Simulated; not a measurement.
# Monolayer NdI2: surface electronic structure, part 2 of 4

Aim: the bands that angle-resolved photoemission would see on monolayer NdI2, and the vacuum level. Spin–orbit coupling is left out of the bands unless a step names it.

DFT, LDA+U, plane-wave PAW, default files, scalar-relativistic.

So far, work function, upper face (eV): step 3 (relaxing the atoms) 4.66.

In doubt: a part-filled 4f shell, where there is one, can sit in one of many states, so energies may not be the lowest and differences between runs may mislead; derivatives with an open 4f shell can jump between states, which bears on forces and vibrations.

**4. Layer-resolved bands, DOS and potential**

The main run: bands along the zone's path, the projected DOS and the planar potential.

input.yaml

```yaml
crystal:
  lattice:
    - [3.884679952, 0.0, 0.0]
    - [0.0, 3.884679952, 0.0]
    - [0.0, 0.0, 18.7766212159]
  atoms:
    - { symbol: I, position: [0.0, 0.0, 0.5991838751] }
    - { symbol: Nd, position: [0.5, 0.5, 0.5], spin: 3.0 }
    - { symbol: I, position: [0.0, 0.0, 0.4008161249] }
magnetization:
  spin_polarized: true
kpoints:
  mp_grid: { grid: [10, 10, 1] }
scf:
  occupations: { method: fermi_dirac, width: 0.05 }
  n_extra_bands: 8
hamiltonian:
  xc: lda
  pseudopotentials: { kind: paw }
  hubbard: [{ species: Nd, l: f, u_eff: 6 }]
output:
  forces: true
  write_potential: true
  volumetric_format: []
  efg: { contact_densities: true }
  dos:
    projected: true
    de: 0.05
    e_range: [-30, 12]
    method: { smearing: { sigma: 0.15, scheme: gaussian } }
  eigenstates:
    kpoints:
      - [0.5, 0.5, 0.0]
      - [0.475, 0.475, 0.0]
      - [0.45, 0.45, 0.0]
      - [0.425, 0.425, 0.0]
      - [0.4, 0.4, 0.0]
      - [0.375, 0.375, 0.0]
      # [... 40 more points ...]
      - [0.5, 0.42857143, 0.0]
      - [0.5, 0.46428571, 0.0]
    e_range: [-8.0, 4.0]
    unfold:
      supercell_matrix: [[1, 0, 0], [0, 1, 0], [0, 0, 1]]
      layers:
        axis: 3
        edges: [0.187785, 0.425612, 0.468045, 0.531955, 0.574387, 0.812215]
```

Launch:

```sh
dft run input.yaml --threads 4 --pin off --max-ram 12288MiB --backend cpu --events-out ev --progress --plain --runs-dir out
```

Numbers of over 12 decimals in the logs are rounded to 6 here.

What it wrote:

```text
[...]
Crystal: 3 atoms, lattice volume = 283.353 Å³
Basis set: ecut = 420 eV, 5607 PW (Γ)
Bands: 37, of which v1, the nominal top of the filled ones, is band 24 counted from 1 (23 counted from 0)
Symmetry: 16 space group operations
[...]
k-points: 21 of 100
[...]
SCF iter   1: F=—  HF=-21858.111951 eV  |F-HF|=—  |Δ(HF+E_count)|=         —  Δρ=1.84e-2 (↑1.59e-2 ↓1.84e-2)  dr2=1.22e0  dr2_m=6.86e-1  M=3.060 μB ∫|m|=3.125 μB  β_m=0.30  ethr=3.10e-3  ⟨swp⟩=9.8  Hψ=8724  notcnv=0  defer=8
[...]
SCF iter  14: F=—  HF=-21858.651958 eV  |F-HF|=—  |Δ(HF+E_count)|=   7.93e-6  Δρ=7.11e-5 (↑7.11e-5 ↓1.67e-5)  dr2=1.28e-5  dr2_m=3.72e-6  M=4.000 μB ∫|m|=4.114 μB  β_m=0.89  ethr=5.81e-8  ⟨swp⟩=2.6  Hψ=2885  notcnv=0
Bands: 32, of which v1, the nominal top of the filled ones, is band 24 counted from 1 (23 counted from 0)
Symmetry: 4 space group operations
k-points: 31 of 100
[...]
SCF iter   1: F=—  HF=-21858.697193 eV  |F-HF|=—  |Δ(HF+E_count)|=         —  Δρ=1.21e-2 (↑1.21e-2 ↓2.58e-5)  dr2=5.27e-2  dr2_m=9.56e-2  M=4.000 μB ∫|m|=4.122 μB  ethr=2.08e-6  ⟨swp⟩=14.7  Hψ=17875  notcnv=0  defer=4
[...]
SCF iter  29: F=-21858.699781 eV  HF=-21858.699781 eV  |F-HF|=1.75e-8  |Δ(HF+E_count)|=   6.99e-9  Δρ=8.28e-7 (↑8.28e-7 ↓5.68e-7)  dr2=2.03e-8  dr2_m=2.17e-10  M=4.000 μB ∫|m|=4.128 μB  ethr=3.75e-12  ⟨swp⟩=6.9  Hψ=12976  notcnv=0
SCF 1 converged in 29 iterations: F = -21858.699781 eV  dr2 = 2.03e-8
[...]
SCF converged after 43 iterations (14 of them in the search for the orbital order of the open f shells)
an eigenvalue changed by more than its tolerance at an iteration that met the thresholds in force, so the SCF went on 3 times, its first undamped step at iteration 28 of the SCF that gives the result: the last check found none over its tolerance
Magnetization: 4.0000 μB (26.0000 up, 22.0000 down)
Absolute magnetization: 4.1260 μB (∫|ρ↑−ρ↓|, with the PAW one-centre terms)
[...]
Per-site moments (μB) at R_I (Å): [(-0.022798, 1.368958), (3.875749, 1.368958), (-0.022798, 1.368958)]
Free energy (F): -21858.699781 eV
[...]
Internal energy: -21858.697958 eV  (E = F + TS)
E sigma→0 (E₀):  -21858.698870 eV
Entropy (-TS):   -0.001823 eV (-0.608 meV/atom)
Fermi energy:    0.144205 eV
[...]
--- Forces (eV/Å), atoms counted from 1 ---
  atom   1  I      0.02544853     0.02544853     0.12636039
  atom   2  Nd     0.00000000     0.00000000     0.00000000
  atom   3  I     -0.02544853    -0.02544853    -0.12636039
  max |Σ_I F_I| component: 3.47e-18 eV/Å
--- PAW observables at the nuclei: V_zz in 10²¹ V/m², potentials from the cell's mean, atoms counted from 1 ---
  atom   1  I  V_zz =    -6.193497   η = 0.0206   by run symmetry: allowed
            electrostatic potential = -8880.271015 V   contact ρ = 1597651.865179 e/Å³   contact ρ_s (e/Å³): all electrons -0.255588, valence -0.262901
  atom   2  Nd V_zz =    +2.651705   η = 0.0955   by run symmetry: allowed
[...]
atom   3  I  V_zz =    -6.193497   η = 0.0206   by run symmetry: allowed
[...]
--- Band table (eV; the first three rows and the last of 62) ---
  k-point 0 ↑: bands = [... 20 lower, -1.7283, -1.6905, -0.5268, -0.5082, -0.0872, 0.0773, 0.1131, 2.2152, ... 4 higher]
  k-point 1 ↑: bands = [... 20 lower, -1.7422, -1.6932, -0.5171, -0.4971, -0.2456, -0.0127, 0.5272, 2.3869, ... 4 higher]
  k-point 2 ↑: bands = [... 20 lower, -1.7593, -1.5802, -0.5069, -0.4569, -0.3278, -0.0650, 0.9693, 2.7560, ... 4 higher]
  k-point 30 ↓: bands = [... 20 lower, -3.3832, -1.3050, 2.1872, 4.5603, 4.6007, 4.6014, 5.1572, 5.6020, ... 4 higher]
Occupation matrices written to <dir>
```

Wall time 59 s (4 threads of Intel Xeon Platinum 8488C (Sapphire Rapids), shared host); peak memory 1.1 GiB; 3.6 min of CPU time.

This step gave:

```
free energy                                    : -21858.6998 eV
energy at zero smearing                        : -21858.6989 eV
smearing term TS                               : 0.001823 eV
Fermi energy                                   : 0.1442 eV
magnetization                                  : 4.000 μB
absolute magnetization                         : 4.126 μB
site moments                                   : -0.02280, 3.876, -0.02280 μB
symmetry operations                            : 4
zero of energy                                 : Fermi level
share of occupied states in no projected shell : 0.0027 of the occupied states in the window
DOS at the Fermi level                         : 0.2387 states/eV/cell
work function, upper face                      : 5.063 eV
work function, lower face                      : 5.063 eV
```

A(k,E), total, spin up over k along the path and E. Zero: Fermi level.

Values in eV⁻¹, 12 rows by 16 columns, each cell a mean:
```
1.1 0.8 0.5 1.0 1.0 0.4 0.9 0.5 0.1 0.1 0.1 0.1 0.4 1.0 0.9 1.1
0.1 0.1 0.1 0.1 0.5 0.8 0.2 0.3 1.1 1.2 1.1 1.1 0.9 0.1 0.1 0.1
0.8 0.7 0.6 0.6 0.8 1.7 2.9 2.4 1.3 1.1 1.2 1.2 0.9 0.7 0.7 0.8
3.7 3.9 4.0 4.0 3.8 3.4 2.9 3.2 3.5 3.6 3.5 3.5 3.8 4.0 3.9 3.7
1.2 1.2 1.0 0.5 0.8 1.6 3.1 2.6 2.2 2.0 1.7 1.6 1.2 1.1 1.2 1.2
0.2 0.2 0.5 1.8 3.5 4.2 2.7 3.2 2.1 1.6 1.8 2.0 2.4 1.3 0.2 0.2
1.1 2.0 3.4 3.4 1.7 0.2 0.1 0.2 1.6 1.6 1.3 1.2 1.0 1.6 1.6 1.1
4.4 3.7 2.3 1.4 1.2 0.9 0.5 0.7 1.1 1.7 1.2 1.2 1.6 2.9 4.0 4.4
0.3 0.2 0.1 0.1 0.1 0.3 0.7 0.5 0.1 0.3 1.0 1.1 1.1 0.4 0.2 0.3
0.1 0.0 0.0 0.0 0.0 0.0 0.0 0.0 0.0 0.0 0.1 0.1 0.1 0.0 0.0 0.1
0.0 0.0 0.0 0.0 0.0 0.0 0.0 0.0 0.0 0.0 0.0 0.0 0.0 0.0 0.0 0.0
0.0 0.0 0.0 0.0 0.0 0.0 0.0 0.0 0.0 0.0 0.0 0.0 0.0 0.0 0.0 0.0
```
Columns: k along the path (Å⁻¹) from 0 to 2.76; rows upwards: E (eV) from -7.7 to 2.13.

A(k,E), total, spin dn over k along the path and E. Zero: Fermi level.

Ten even steps from '0' (0.0 eV⁻¹) to '9' (6.2 eV⁻¹), each cell a mean:
```
210000001000000000000000200012
000000001100000022210022000000
000000000120001200012210000000
000000000012221000000000000000
000000000000000000000000000000
000000000000000000000000000000
000000000000000000000000000000
110000000000100001222210000011
122221001258986654311122222221
000001234796566333445555200000
000001357510003410000001420000
000136552000000142012210033200
766776520000000014542223334367
578643122100000122111222357975
321000000122222100210002221123
000000000000000000012221000000
000000000000000000000000000000
000000000000000000000000000000
000000000000000000000000000000
000000000000000000000000000000
000000000000000000000000000000
000000000000000000000000000000
```
Columns: k along the path (Å⁻¹) from 0 to 2.76; rows upwards: E (eV) from -7.7 to 2.13.

A(k,E), top over k along the path and E. Zero: Fermi level.

Values in eV⁻¹, 12 rows by 16 columns, each cell a mean:
```
0.59 0.26 0.11 0.15 0.18 0.10 0.25 0.14 0.06 0.12 0.06 0.04 0.16 0.22 0.26 0.59
0.03 0.02 0.02 0.02 0.06 0.14 0.06 0.10 0.18 0.17 0.24 0.26 0.14 0.02 0.02 0.03
0.03 0.03 0.02 0.02 0.04 0.11 0.22 0.17 0.08 0.06 0.08 0.09 0.04 0.03 0.03 0.03
0.08 0.08 0.07 0.08 0.10 0.11 0.14 0.13 0.12 0.15 0.23 0.23 0.11 0.08 0.08 0.08
0.63 0.64 0.55 0.31 0.56 1.29 2.37 1.98 1.56 1.36 1.11 1.00 0.78 0.62 0.64 0.63
0.08 0.10 0.26 1.30 2.45 2.49 1.44 1.80 1.32 0.87 0.97 1.07 1.40 0.90 0.14 0.08
1.11 1.45 2.36 2.21 0.91 0.12 0.07 0.10 0.96 1.20 0.84 0.68 0.59 1.01 1.12 1.06
2.53 2.23 1.28 0.66 0.54 0.46 0.34 0.41 0.55 0.88 0.76 0.84 1.02 1.77 2.50 2.57
0.15 0.10 0.06 0.04 0.04 0.10 0.23 0.16 0.06 0.12 0.61 0.70 0.64 0.20 0.11 0.15
0.03 0.03 0.02 0.02 0.01 0.01 0.01 0.01 0.01 0.02 0.03 0.04 0.03 0.03 0.03 0.03
0.01 0.01 0.01 0.01 0.01 0.01 0.01 0.01 0.01 0.01 0.01 0.01 0.01 0.01 0.01 0.01
0.01 0.01 0.01 0.01 0.01 0.00 0.00 0.00 0.01 0.01 0.01 0.01 0.01 0.01 0.01 0.01
```
Columns: k along the path (Å⁻¹) from 0 to 2.76; rows upwards: E (eV) from -7.7 to 2.13.

A(k,E), middle over k along the path and E. Zero: Fermi level.

Ten even steps from '_' (0.00 eV⁻¹) to '@' (4.29 eV⁻¹), each cell a mean:
```
__________....--::______________________________::..________
________________--..____________..::::..____..::::__________
__________________::::______..::::::::::::::::..____________
____________________--::::::--::______..::::________________
____________________..======::..________....________________
@@@@@@@@@@@@@@%%%%####******######%%%%%%%%%%%%%%%%@@@@@@@@@@
++++**********######################************##******++++
________________________________________....________________
______________________................______________________
__________________..::..........................____________
________________....____________________________..__________
__________......____________________________________________
....::::::::....__________________..................__......
::::::..............____________....______________..::::::::
__________________....::::::::..____________________________
____________________________________________________________
____________________________________________________________
____________________________________________________________
____________________________________________________________
____________________________________________________________
____________________________________________________________
____________________________________________________________
```
Columns: k along the path (Å⁻¹) from 0 to 2.76; rows upwards: E (eV) from -7.7 to 2.13.

Peaks of A(k,E) at the labelled points: for each region the eleven nearest the zero at most, each over 6 % of that point's highest, and the highest may be left out; weight and spread sum the levels within three half widths or 0.3 eV, so near peaks share levels. Peaks of the spectral function, the first 40 of 71 rows:

```csv
point,weight on,E (eV),A (1/eV),weight near the peak,rms spread of levels (eV)
M,total,-4.18,13.81,4,0.036
M,total,-3.68,16.28,6,0.083
M,total,-3.54,11.58,6,0.083
M,total,-1.54,5.484,2,0.058
M,total,-1.46,5.508,2,0.058
M,total,-0.54,9.563,4,0.089
M,total,-0.42,8.307,4,0.089
M,total,1.74,4.267,1,0
M,total,2.04,4.27,2,0.15
M,top,-4.18,4.631,1.347,0.036
M,top,-3.68,5.089,1.923,0.083
M,top,-3.54,4.006,1.923,0.083
M,top,-1.54,1.535,0.578,0.058
M,top,-1.46,1.601,0.578,0.058
M,top,1.74,1.283,0.301,0
M,top,2.04,1.343,0.618,0.15
M,middle,-4.18,0.647,0.168,0.036
M,middle,-3.7,2.382,0.812,0.073
M,middle,-1.56,0.695,0.188,0.052
M,middle,-0.54,8.014,3.46,0.089
M,middle,-0.42,7.32,3.46,0.089
Γ,total,-2.16,9.904,7,0.125
Γ,total,-1.88,22.3,8,0.125
Γ,total,-1.58,9.852,6,0.133
Γ,total,-0.66,8.334,2,0.009
Γ,total,-0.22,5.775,3,0.087
Γ,total,-0.06,8.503,3,0.087
Γ,total,0.48,4.312,1,0
Γ,total,2.08,4.213,1,0
Γ,top,-4.46,1.321,0.47,0.053
Γ,top,-4.4,1.327,0.47,0.053
Γ,top,-2.16,3.096,2.313,0.123
Γ,top,-1.88,7.431,2.619,0.122
Γ,top,-1.58,3.512,2.046,0.136
Γ,top,-0.06,0.499,0.171,0.087
Γ,top,2.08,1.038,0.246,0
Γ,middle,-2.16,0.58,0.431,0.119
Γ,middle,-1.86,1.925,0.651,0.137
Γ,middle,-1.58,0.63,0.523,0.11
Γ,middle,-0.66,7.047,1.739,0.009
```

The DOS has structure finer than the step of the table below, so its rows give means over 1 eV, whole bins alone (the curve runs from -19.7 to 4.03 eV). Peaks (eV: height): total -17.4: 6.04, -12.7: 9.55, -2.1: 6.89, -0.5: 9.48; I 5p -3.8: 4.85, -2.1: 6.14; Nd 4f -0.6: 9.09; I 5s -12.7: 8.39; Nd 5d -12.7: 0.713, -3.9: 0.805, 2.1: 1.42, 3.9: 3.55.

* holds the states left over by the projection beside any projected weight of its own. Table of DOS by E, zero at the Fermi level; means over each step; 7 of 8 lines; values in states/eV/cell:

```csv
E (eV),total,I 5p,Nd 4f,I 5s,Nd 5d,Nd 6s,Nd 6p*
-19,0,0,0,0,0,0,0
-18,1.04,0.0163,3.0e-4,0.0198,0.00796,0.00573,0
-17,2.20,0.0231,5.4e-4,0.0249,0.0127,0.00720,0
-16,2.76,0.0373,6.2e-4,0.0493,0.0218,0.0139,0
-15,0.00109,0,0,0,0,5.8e-7,0
-14,0.0109,2.4e-5,0,0.00836,1.3e-5,0.00238,1.1e-4
-13,3.45,0.0101,0.00559,2.98,0.207,0.119,0.121
-12,0.543,9.4e-4,0.00241,0.500,0.0285,0.00106,0.00972
-11,0,0,0,0,0,0,0
-10,0,0,0,0,0,0,0
-9,0,0,0,0,0,0,0
-8,0,0,0,0,0,0,0
-7,0,0,0,0,0,0,0
-6,0,0,0,0,0,0,0
-5,0.302,0.211,6.3e-4,0.00211,0.0420,0.0444,0.00249
-4,4.04,3.17,0.0478,0.0497,0.544,0.164,0.0566
-3,2.94,2.49,0.0403,0.0306,0.281,0.0458,0.0529
-2,4.46,3.98,0.109,0.0155,0.302,0.0147,0.0406
-1,2.23,0.281,1.91,0.00163,0.0281,0.00283,0.00637
0,2.07,0.101,1.88,0.00240,0.0818,0.00204,0.00588
1,0.797,0.0659,0.0172,8.3e-4,0.677,0.00987,0.0254
2,1.23,0.0685,0.0127,0.00345,1.02,0.0451,0.0795
3,1.86,0.179,0.0214,0.0534,1.28,0.0715,0.252
```

This run's widths, added to any smearing of the DOS itself: Gaussian 0.15 eV, Lorentzian 0.2 eV plus 0.03 an eV of depth. The intensity by binding energy, zero at the Fermi level; values in % of the maximum within 13 eV:

```csv
binding energy (eV),21.2 eV,40.8 eV,60 eV,1486.7 eV,5414.7 eV
-1,1.10,1.27,1.12,1.47,1.08
0,6.78,15.9,15.5,16.3,5.60
1,11.0,14.8,13.7,16.4,9.64
2,98.9,24.5,8.71,46.5,85.9
3,51.5,12.5,4.10,23.8,44.6
4,74.3,18.1,5.43,33.0,61.3
5,7.76,2.02,0.659,3.67,6.84
6,1.68,0.556,0.219,1.01,1.91
7,0.817,0.351,0.145,0.670,1.33
8,0.493,0.292,0.120,0.605,1.30
9,0.332,0.291,0.119,0.683,1.57
10,0.240,0.346,0.144,0.961,2.35
11,0.182,0.519,0.244,1.88,4.84
12,-,1.60,1.02,8.93,24.0
13,-,4.02,2.78,25.1,68.2
14,-,1.66,0.587,4.59,11.7
15,-,4.07,0.987,6.80,16.0
16,-,27.4,6.20,41.8,96.6
17,-,22.0,4.99,33.6,77.6
18,-,12.3,2.80,18.9,43.5
19,-,2.30,0.533,3.58,8.27
```

Maxima picked by a test of local sharpness, so broad peaks and shoulders can be missing; peaks within 0.45 eV of a curve's cut are left out. Valence peaks, by row:

```csv
photon energy (eV),binding energy (eV),height (% of the maximum within 13 eV),main shell,its share (%)
21.2,3.7,89.89,I 5p,82.6
21.2,2,100,I 5p,89.34
21.2,0.5,30.52,Nd 4f,70.53
40.8,17.4,30.11,Nd 5p,98.9
40.8,16.15,29.32,Nd 5p,98.55
40.8,12.7,5.772,I 5s,54.61
40.8,3.7,21.78,I 5p,71.5
40.8,2,24.74,I 5p,75.74
40.8,0.5,100,Nd 4f,97.79
60,17.4,6.797,Nd 5p,98.03
60,16.15,6.65,Nd 5p,97.24
60,12.7,4.087,I 5s,83.72
60,3.7,6.748,I 5p,64.2
60,1.95,8.871,I 5p,58.14
60,0.5,100,Nd 4f,99.44
1487,17.4,45.77,Nd 5p,98.02
1487,16.15,44.88,Nd 5p,97.01
1487,12.7,36.87,I 5s,92.69
1487,3.7,40.38,I 5p,85.3
1487,2,47,I 5p,88.17
1487,0.5,100,Nd 4f,96.29
5415,17.4,105.6,Nd 5p,98.04
5415,16.15,103.7,Nd 5p,96.92
5415,12.7,100,I 5s,96.06
5415,3.7,75.32,I 5p,91.84
5415,2,86.87,I 5p,95.81
5415,0.5,25.1,Nd 4f,72.89
```

From the Fermi level. The planar mean, electrostatic potential by z:

z (Å), planar mean, electrostatic potential (eV) and a bar from the least value:
```
      0.0       5.06 ##############################
      0.5       5.06 ##############################
      1.0       5.06 ##############################
      1.5       5.06 ##############################
      2.0       5.06 ##############################
      2.5       5.06 ##############################
      3.0       5.06 ##############################
      3.5       5.06 ##############################
      4.0       5.06 ##############################
      4.5       5.06 ##############################
      5.0       5.03 ##############################
      5.5       4.93 ##############################
      6.0       4.47 #############################
      6.5       2.36 #######################
      7.0      -1.40 ##############
      7.5      -1.65 ##############
      8.0      -3.25 ##########
      8.5      -3.57 #########
      9.0      -6.49 ##
      9.5      -7.34 
     10.0      -5.12 #####
     10.5      -3.48 #########
     11.0      -2.45 ############
     11.5      -1.65 ##############
     12.0      -0.09 ##################
     12.5       3.70 ###########################
     13.0       4.75 #############################
     13.5       5.00 ##############################
     14.0       5.05 ##############################
     14.5       5.06 ##############################
     15.0       5.06 ##############################
     15.5       5.06 ##############################
     16.0       5.06 ##############################
     16.5       5.06 ##############################
     17.0       5.06 ##############################
     17.5       5.06 ##############################
     18.0       5.06 ##############################
     18.5       5.06 ##############################
```

(Part 2 of 4 ends here.)

[Logs are printed without paths, hosts, clocks, repeated set-up lines and the standing remarks that a program may print on its own settings, such as how far it seeks lower states.]

[Hosts, paths, dates, database ids (printed as entryN), source tags and the programs' standing remarks are cut or masked in the printed files.]

[Maps of the electrostatic potential energy from the program leave out the sawtooth potential of an applied field or a dipole correction, so their vacuum need not be flat; work functions include it.]
